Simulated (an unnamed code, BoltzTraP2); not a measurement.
**BAs: deformation potentials from strained cells**

Wanted: volume and shear deformation potentials of BAs, with elastic constants from the same runs. The cell was relaxed beforehand at this level; its volume lies 5.3 % under that of the starting entry.

Main program and level: unnamed code; DFT LDA, scalar-relativistic, plane waves, PAW.

**1. Starting point**

The structure is hexagonal, space group P6_3mc (No. 186). The conventional cell has a = 3.329 Å, b = 3.329 Å, c = 5.514 Å, α = 90.00°, β = 90.00°, γ = 120.00°. Nearest to B lie 4 As at 2.04 to 2.06 Å. As has 4 B at 2.04 to 2.06 Å nearest. Farther neighbours are not listed.

**2. Tight relaxation**

The runs that follow take small differences, which need a base closer to rest than an ordinary relaxation gives.

File input.yaml:

```yaml
crystal:
  lattice:
    - [3.3292185091, 0.0, 0.0]
    - [-1.6646092545, 2.8831878036, 0.0]
    - [0.0, 0.0, 5.514072399]
  atoms:
    - { symbol: B, position: [0.3333333333, 0.6666666667, 0.3745386439] }
    - { symbol: B, position: [0.6666666667, 0.3333333333, 0.8745386439] }
    - { symbol: As, position: [0.3333333333, 0.6666666667, 0.0004603561] }
    - { symbol: As, position: [0.6666666667, 0.3333333333, 0.5004603561] }
kpoints:
  mp_grid: { grid: [9, 9, 6] }
hamiltonian:
  xc: lda
scf:
  occupations: { method: fixed }
output:
  forces: true
  stress: true
  eigenvalues: true
relax:
  adjacent_minimum: "off"
  f_tol: 0.001
  max_steps: 60
  cell: { stress_tol: 0.01 }
```

Started as:

```
dft run input.yaml --threads 2 --pin off --max-ram 5120MiB --backend cpu --events-out ev --progress --plain --runs-dir out
```

Numbers of over 12 decimals in the logs are rounded to 6 here.

What it wrote:

```text
Engine: dft, x86_64-unknown-linux-gnu
Pseudopotentials: kind: paw
Pseudopotential: B, paw, valence charge 3, recommended cutoff 420 eV (normal), B.paw
Pseudopotential: As, paw, valence charge 15, recommended cutoff 420 eV (normal), As.paw
Functional definition: SPW92
  exchange = slater_x
  correlation = pw_c
Crystal: 4 atoms, lattice volume = 52.928 Å³
Basis set: ecut = 420 eV, 1051 PW (Γ)
[...]
cell:  # Å, volume = 52.9147 Å³
    - [3.328931, -2.88651205661217e-11, 0]
    - [-1.664465, 2.882939, 0]
    - [0, 0, 5.513613]
  atoms:
    - { symbol: B, position: [0.333333, 0.666667, 0.374536] }
    - { symbol: B, position: [0.666667, 0.333333, 0.874536] }
    - { symbol: As, position: [0.333333, 0.666667, 0.000463125] }
    - { symbol: As, position: [0.666667, 0.333333, 0.500463] }
[key lines of the parts left out:]
SCF converged after 6 iterations
Free energy (F): -9847.026643 eV
Fermi energy:    11.559187 eV
P = ⅓ Tr σ = 0.0021 GPa (0.021 kbar)
```

Elapsed: 7.8 s, on 2 threads of Intel Xeon 6975P-C (Granite Rapids), shared host; peak memory 0.41 GiB.

Little changed from the start: no atom moved by 0.005 Å and no cell edge by 0.1 %.

Numbers from this step:

* free energy: -9847.0266 eV
* pressure: 0.002145 GPa
* energy per atom: -2461.7567 eV
* volume per atom: 13.23 Å³
* VBM k: 0, 0, 0
* CBM k: 0, 0.4444, 0
* gap on the ground-state mesh: 1.090 eV
* direct gap on the ground-state mesh: 2.312 eV

**3. Curvature at the band edges**

The curvature is taken from levels at small steps around each extremum, in 13 directions and at two step lengths.

File input.yaml:

```yaml
crystal:
  lattice:
    - [3.3289308265, 0.0, 0.0]
    - [-1.6644654132, 2.8829386632, 0.0]
    - [0.0, 0.0, 5.5136134845]
  atoms:
    - { symbol: B, position: [0.3333333333, 0.6666666667, 0.3745358752] }
    - { symbol: B, position: [0.6666666667, 0.3333333333, 0.8745358752] }
    - { symbol: As, position: [0.3333333333, 0.6666666667, 0.0004631248] }
    - { symbol: As, position: [0.6666666667, 0.3333333333, 0.5004631248] }
kpoints:
  mp_grid: { grid: [9, 9, 6] }
hamiltonian:
  xc: lda
scf:
  occupations: { method: gaussian, width: 0.01 }
  n_extra_bands: 10
output:
  eigenvalues: true
  eigenstates:
    kpoints:
      - [0.0, 0.500000012, 0.0]
      - [0.004238526, 0.497880749, 0.0]
      - [0.0, 0.503670684, 0.0]
      - [0.0, 0.500000012, 0.007020151]
      - [0.002997091, 0.501097023, 0.0]
      - [0.002997091, 0.49590591, 0.0]
      - [0.002997091, 0.498501467, 0.004963996]
      - [0.002997091, 0.498501467, -0.004963996]
      [... 151 more points cut here ...]
checkpoint:
  read: start.run
  write: ck
  compress: false
  write_wavefunctions: false
  write_every: 100000
```

What it wrote:

```text
[...]
Crystal: 4 atoms, lattice volume = 52.915 Å³
Basis set: ecut = 420 eV, 1051 PW (Γ)
Bands: 28, of which v1, the nominal top of the filled ones, is band 18 counted from 1 (17 counted from 0)
Symmetry: 12 space group operations
[...]
k-points: 48 of 486 (time reversal used)
[...]
--- Band table (eV; the first three rows and the last of 48) ---
  k-point 0: bands = [... 14 lower, 9.4193, 11.1616, 11.5592, 11.5592, 13.8710, 14.2878, 14.2878, 14.6586, ... 6 higher]
  k-point 1: bands = [... 14 lower, 9.5181, 10.1336, 11.3225, 11.3225, 13.9494, 14.5215, 14.5215, 14.9959, ... 6 higher]
  k-point 2: bands = [... 14 lower, 9.8064, 9.8064, 10.8044, 10.8044, 14.1787, 14.9143, 15.0677, 15.0677, ... 6 higher]
  k-point 47: bands = [... 14 lower, 5.2333, 5.2333, 8.6544, 8.6544, 14.3411, 14.3411, 16.3711, 16.3711, ... 6 higher]
[key lines of the parts left out:]
SCF converged after 2 iterations
Free energy (F): -9847.026643 eV
Fermi energy:    12.104232 eV
```

Wall time 5.5 s (2 threads); peak memory 0.4 GiB.

Numbers from this step:

| Quantity | Value |
| --- | --- |
| gap | 1.051 eV |
| least direct gap at the extrema | 2.312 eV |

Principal masses from central differences at 0.008 and 0.03 1/Å; none where several bands meet, where no mass tensor could be fitted or where the gap at the point is too small for a parabola. Band extrema:

```tsv
band	point	k1	k2	k3	valleys in the zone	degeneracy	E - E_VBM (eV)	direct gap there (eV)	m1 (m_e)	m2 (m_e)	m3 (m_e)	DOS mass of one valley (m_e)	conductivity mass (m_e)	non-parabolicity (1/eV)
conduction	M	0	-0.5	0	3	1	1.051	3.166	0.123	1.22	1.41	0.597	0.311	-
conduction	K	0.3333	0.3333	0	2	1	1.158	5.879	0.245	0.42	0.42	0.351	0.339	-
valence	Γ	0	0	0	1	2	0	2.312	-	-	-	-	-	-
```

The refined gap is 1.051 eV, 39 meV under the value on the ground-state mesh, which misses an extremum.

**4. Strained cell: uniform, +0.5 %**

Uniform scaling of the cell gives the volume potentials and the stiffness against it.

The cell differs from the one that the last finished run ended in (a 3.329 → 3.346 Å, b 3.329 → 3.346 Å, c 5.514 → 5.541 Å).

File input.yaml:

```yaml
crystal:
  lattice:
    - [3.3455754807, 0.0, 0.0]
    - [-1.6727877403, 2.8973533566, 0.0]
    - [0.0, 0.0, 5.5411815519]
  atoms:
    - { symbol: B, position: [0.3333333333, 0.6666666667, 0.3745358752] }
    - { symbol: B, position: [0.6666666667, 0.3333333333, 0.8745358752] }
    - { symbol: As, position: [0.3333333333, 0.6666666667, 0.0004631248] }
    - { symbol: As, position: [0.6666666667, 0.3333333333, 0.5004631248] }
kpoints:
  mp_grid: { grid: [9, 9, 4] }
hamiltonian:
  xc: lda
scf:
  occupations: { method: gaussian, width: 0.01 }
  n_extra_bands: 8
output:
  forces: true
  stress: true
  eigenvalues: true
  eigenstates:
    kpoints:
      - [0.5, 0.5, 0.0]
      - [0.0, 0.5, 0.0]
      - [0.5, 0.0, 0.0]
      - [0.333333333, 0.333333333, 0.0]
      - [0.0, 0.0, 0.0]
  write_potential: true
  volumetric_format: npy
relax:
  adjacent_minimum: "off"
  f_tol: 0.002
  max_steps: 30
```

What it wrote:

```text
[...]
--- Relaxed structure (3 steps of the walk, 3 accepted, 0 SCFs on fresh bases) ---
  F+E_penalty+E_count = -9847.02190942 eV   max|allowed force component| = 2.261e-5 eV/Å
  atoms:
    - { symbol: B, position: [0.333333, 0.666667, 0.374586] }
    - { symbol: B, position: [0.666667, 0.333333, 0.874586] }
    - { symbol: As, position: [0.333333, 0.666667, 0.000413072] }
    - { symbol: As, position: [0.666667, 0.333333, 0.500413] }
[key lines of the parts left out:]
SCF converged after 3 iterations
Free energy (F): -9847.021909 eV
Fermi energy:    11.861381 eV
P = ⅓ Tr σ = -2.1395 GPa (-21.395 kbar)
```

It took 4 s on 2 threads; peak memory 0.4 GiB.

No atom moved by 0.005 Å in the relaxation.

From the run's Fermi level; bands 1 to 18 are filled. Levels at the listed points:

```tsv
k1	k2	k3	band 16 (eV)	band 17 (eV)	band 18 (eV)	band 19 (eV)	band 20 (eV)	band 21 (eV)
0.5	0.5	0	-4.853	-4.621	-2.636	0.5144	3.147	3.587
0	0.5	0	-4.853	-4.621	-2.636	0.5144	3.147	3.587
0.5	0	0	-4.853	-4.621	-2.636	0.5144	3.147	3.587
0.3333	0.3333	0	-5.43	-5.43	-5.195	0.6662	5.582	5.582
0	0	0	-0.9353	-0.5526	-0.5526	1.684	2.174	2.174
```

The pressure is -2.14 GPa.

**5. Strained cell: uniform, -0.5 %**

The same strain reversed: the difference of the two runs gives the linear term.

The cell differs from the one that the last finished run ended in (a 3.346 → 3.312 Å, b 3.346 → 3.312 Å, c 5.541 → 5.486 Å).

input.yaml: that of step 4 with these lines changed.

```diff
@@ -2,5 +2,5 @@
   lattice:
-    - [3.3455754807, 0.0, 0.0]
-    - [-1.6727877403, 2.8973533566, 0.0]
-    - [0.0, 0.0, 5.5411815519]
+    - [3.3122861724, 0.0, 0.0]
+    - [-1.6561430862, 2.8685239699, 0.0]
+    - [0.0, 0.0, 5.4860454171]
   atoms:
```

What it wrote:

```text
[...]
Crystal: 4 atoms, lattice volume = 52.125 Å³
Basis set: ecut = 420 eV, 1039 PW (Γ)
Bands: 26, of which v1, the nominal top of the filled ones, is band 18 counted from 1 (17 counted from 0)
Symmetry: 12 space group operations
[...]
k-points: 36 of 324 (time reversal used)
[...]
--- Relaxed structure (3 steps of the walk, 3 accepted, 0 SCFs on fresh bases) ---
  F+E_penalty+E_count = -9847.02169246 eV   max|allowed force component| = 3.228e-6 eV/Å
  atoms:
    - { symbol: B, position: [0.333333, 0.666667, 0.374496] }
    - { symbol: B, position: [0.666667, 0.333333, 0.874496] }
    - { symbol: As, position: [0.333333, 0.666667, 0.000503312] }
    - { symbol: As, position: [0.666667, 0.333333, 0.500503] }
[key lines of the parts left out:]
SCF converged after 3 iterations
Free energy (F): -9847.021692 eV
Fermi energy:    12.350907 eV
P = ⅓ Tr σ = 2.2892 GPa (22.892 kbar)
```

Wall time 4 s (2 threads); peak memory 0.4 GiB.

No atom moved by 0.005 Å in the relaxation.

A gap read on the k-mesh alone can miss the band edges.

From the run's Fermi level; bands 1 to 18 are filled. Levels at the listed points:

```tsv
k1	k2	k3	band 16 (eV)	band 17 (eV)	band 18 (eV)	band 19 (eV)	band 20 (eV)	band 21 (eV)
0.5	0.5	0	-4.977	-4.763	-2.684	0.4976	3.221	3.646
0	0.5	0	-4.977	-4.763	-2.684	0.4976	3.221	3.646
0.5	0	0	-4.977	-4.763	-2.684	0.4976	3.221	3.646
0.3333	0.3333	0	-5.582	-5.582	-5.338	0.559	5.772	5.772
0	0	0	-0.9487	-0.5374	-0.5374	1.851	2.195	2.195
```

The pressure is 2.29 GPa.

**6. Strained cell: along x, +0.5 %**

A stretch along x gives the potentials and stresses for that axis.

The cell differs from the one that the last finished run ended in (a 3.312 → 3.346 Å, b 3.312 → 3.333 Å, c 5.486 → 5.514 Å).

input.yaml: that of step 5 with these lines changed.

```diff
@@ -2,5 +2,5 @@
   lattice:
-    - [3.3122861724, 0.0, 0.0]
-    - [-1.6561430862, 2.8685239699, 0.0]
-    - [0.0, 0.0, 5.4860454171]
+    - [3.3455754807, 0.0, 0.0]
+    - [-1.6727877403, 2.8829386632, 0.0]
+    - [0.0, 0.0, 5.5136134845]
   atoms:
```

What it wrote:

```text
[...]
Crystal: 4 atoms, lattice volume = 53.179 Å³
Basis set: ecut = 420 eV, 1059 PW (Γ)
Bands: 26, of which v1, the nominal top of the filled ones, is band 18 counted from 1 (17 counted from 0)
Symmetry: 4 space group operations
[...]
k-points: 75 of 324 (time reversal used)
[...]
--- Relaxed structure (4 steps of the walk, 4 accepted, 0 SCFs on fresh bases) ---
  F+E_penalty+E_count = -9847.02588195 eV   max|allowed force component| = 2.265e-4 eV/Å
  atoms:
    - { symbol: B, position: [0.333177, 0.666354, 0.374664] }
    - { symbol: B, position: [0.666823, 0.333646, 0.874664] }
    - { symbol: As, position: [0.333120, 0.666240, 0.00033454] }
    - { symbol: As, position: [0.666880, 0.333760, 0.500335] }
[key lines of the parts left out:]
SCF converged after 2 iterations
Free energy (F): -9847.025882 eV
Fermi energy:    11.994083 eV
P = ⅓ Tr σ = -0.7175 GPa (-7.175 kbar)
```

Run time: 10 s. Hardware: 2 threads; peak memory 0.45 GiB; 20 s of CPU time.

Hardly anything moved in the relaxation; the energy changed by under 0.2 meV an atom.

From the run's Fermi level; bands 1 to 18 are filled. Levels at the listed points:

```tsv
k1	k2	k3	band 16 (eV)	band 17 (eV)	band 18 (eV)	band 19 (eV)	band 20 (eV)	band 21 (eV)
0.5	0.5	0	-4.857	-4.643	-2.601	0.5481	3.234	3.656
0	0.5	0	-4.922	-4.631	-2.663	0.4608	3.149	3.619
0.5	0	0	-4.857	-4.643	-2.601	0.5481	3.234	3.656
0.3333	0.3333	0	-5.463	-5.448	-5.202	0.6682	5.674	5.706
0	0	0	-0.8983	-0.5457	-0.5005	1.724	2.173	2.217
```

**7. Strained cell: along x, -0.5 %**

The opposite sign, so that central differences cancel the even orders.

The cell differs from the one that the last finished run ended in (a 3.346 → 3.312 Å, b 3.333 → 3.325 Å, γ 120.1 → 119.9°).

input.yaml: that of step 6 with these lines changed.

```diff
@@ -2,4 +2,4 @@
   lattice:
-    - [3.3455754807, 0.0, 0.0]
-    - [-1.6727877403, 2.8829386632, 0.0]
+    - [3.3122861724, 0.0, 0.0]
+    - [-1.6561430862, 2.8829386632, 0.0]
     - [0.0, 0.0, 5.5136134845]
```

What it wrote:

```text
[...]
Crystal: 4 atoms, lattice volume = 52.650 Å³
Basis set: ecut = 420 eV, 1051 PW (Γ)
Bands: 26, of which v1, the nominal top of the filled ones, is band 18 counted from 1 (17 counted from 0)
Symmetry: 4 space group operations
[...]
k-points: 75 of 324 (time reversal used)
[...]
--- Relaxed structure (4 steps of the walk, 4 accepted, 0 SCFs on fresh bases) ---
  F+E_penalty+E_count = -9847.02578198 eV   max|allowed force component| = 2.122e-4 eV/Å
  atoms:
    - { symbol: B, position: [0.333500, 0.666999, 0.374413] }
    - { symbol: B, position: [0.666500, 0.333001, 0.874413] }
    - { symbol: As, position: [0.333547, 0.667094, 0.000586452] }
    - { symbol: As, position: [0.666453, 0.332906, 0.500586] }
[key lines of the parts left out:]
SCF converged after 2 iterations
Free energy (F): -9847.025782 eV
Fermi energy:    12.194985 eV
P = ⅓ Tr σ = 0.7429 GPa (7.429 kbar)
```

It took 8.9 s on 2 threads; peak memory 0.45 GiB; 17 s of CPU time.

Hardly anything moved in the relaxation; the energy changed by under 0.2 meV an atom.

From the run's Fermi level; bands 1 to 18 are filled. Levels at the listed points:

```tsv
k1	k2	k3	band 16 (eV)	band 17 (eV)	band 18 (eV)	band 19 (eV)	band 20 (eV)	band 21 (eV)
0.5	0.5	0	-4.953	-4.719	-2.699	0.4837	3.16	3.589
0	0.5	0	-4.886	-4.732	-2.636	0.5729	3.239	3.636
0.5	0	0	-4.953	-4.719	-2.699	0.4837	3.16	3.589
0.3333	0.3333	0	-5.544	-5.529	-5.311	0.5775	5.667	5.696
0	0	0	-0.9673	-0.5709	-0.5231	1.817	2.184	2.216
```

(Continued in part 2 of 2.)

[Launcher and loader lines and one remark on files are left out of these logs.]

[Logs are printed without paths, hosts, clocks, repeated set-up lines and the standing remarks that a program may print on its own settings, such as how far it seeks lower states.]

[Hosts, paths, dates, database ids (printed as entryN), source tags and the programs' standing remarks are cut or masked in the printed files.]
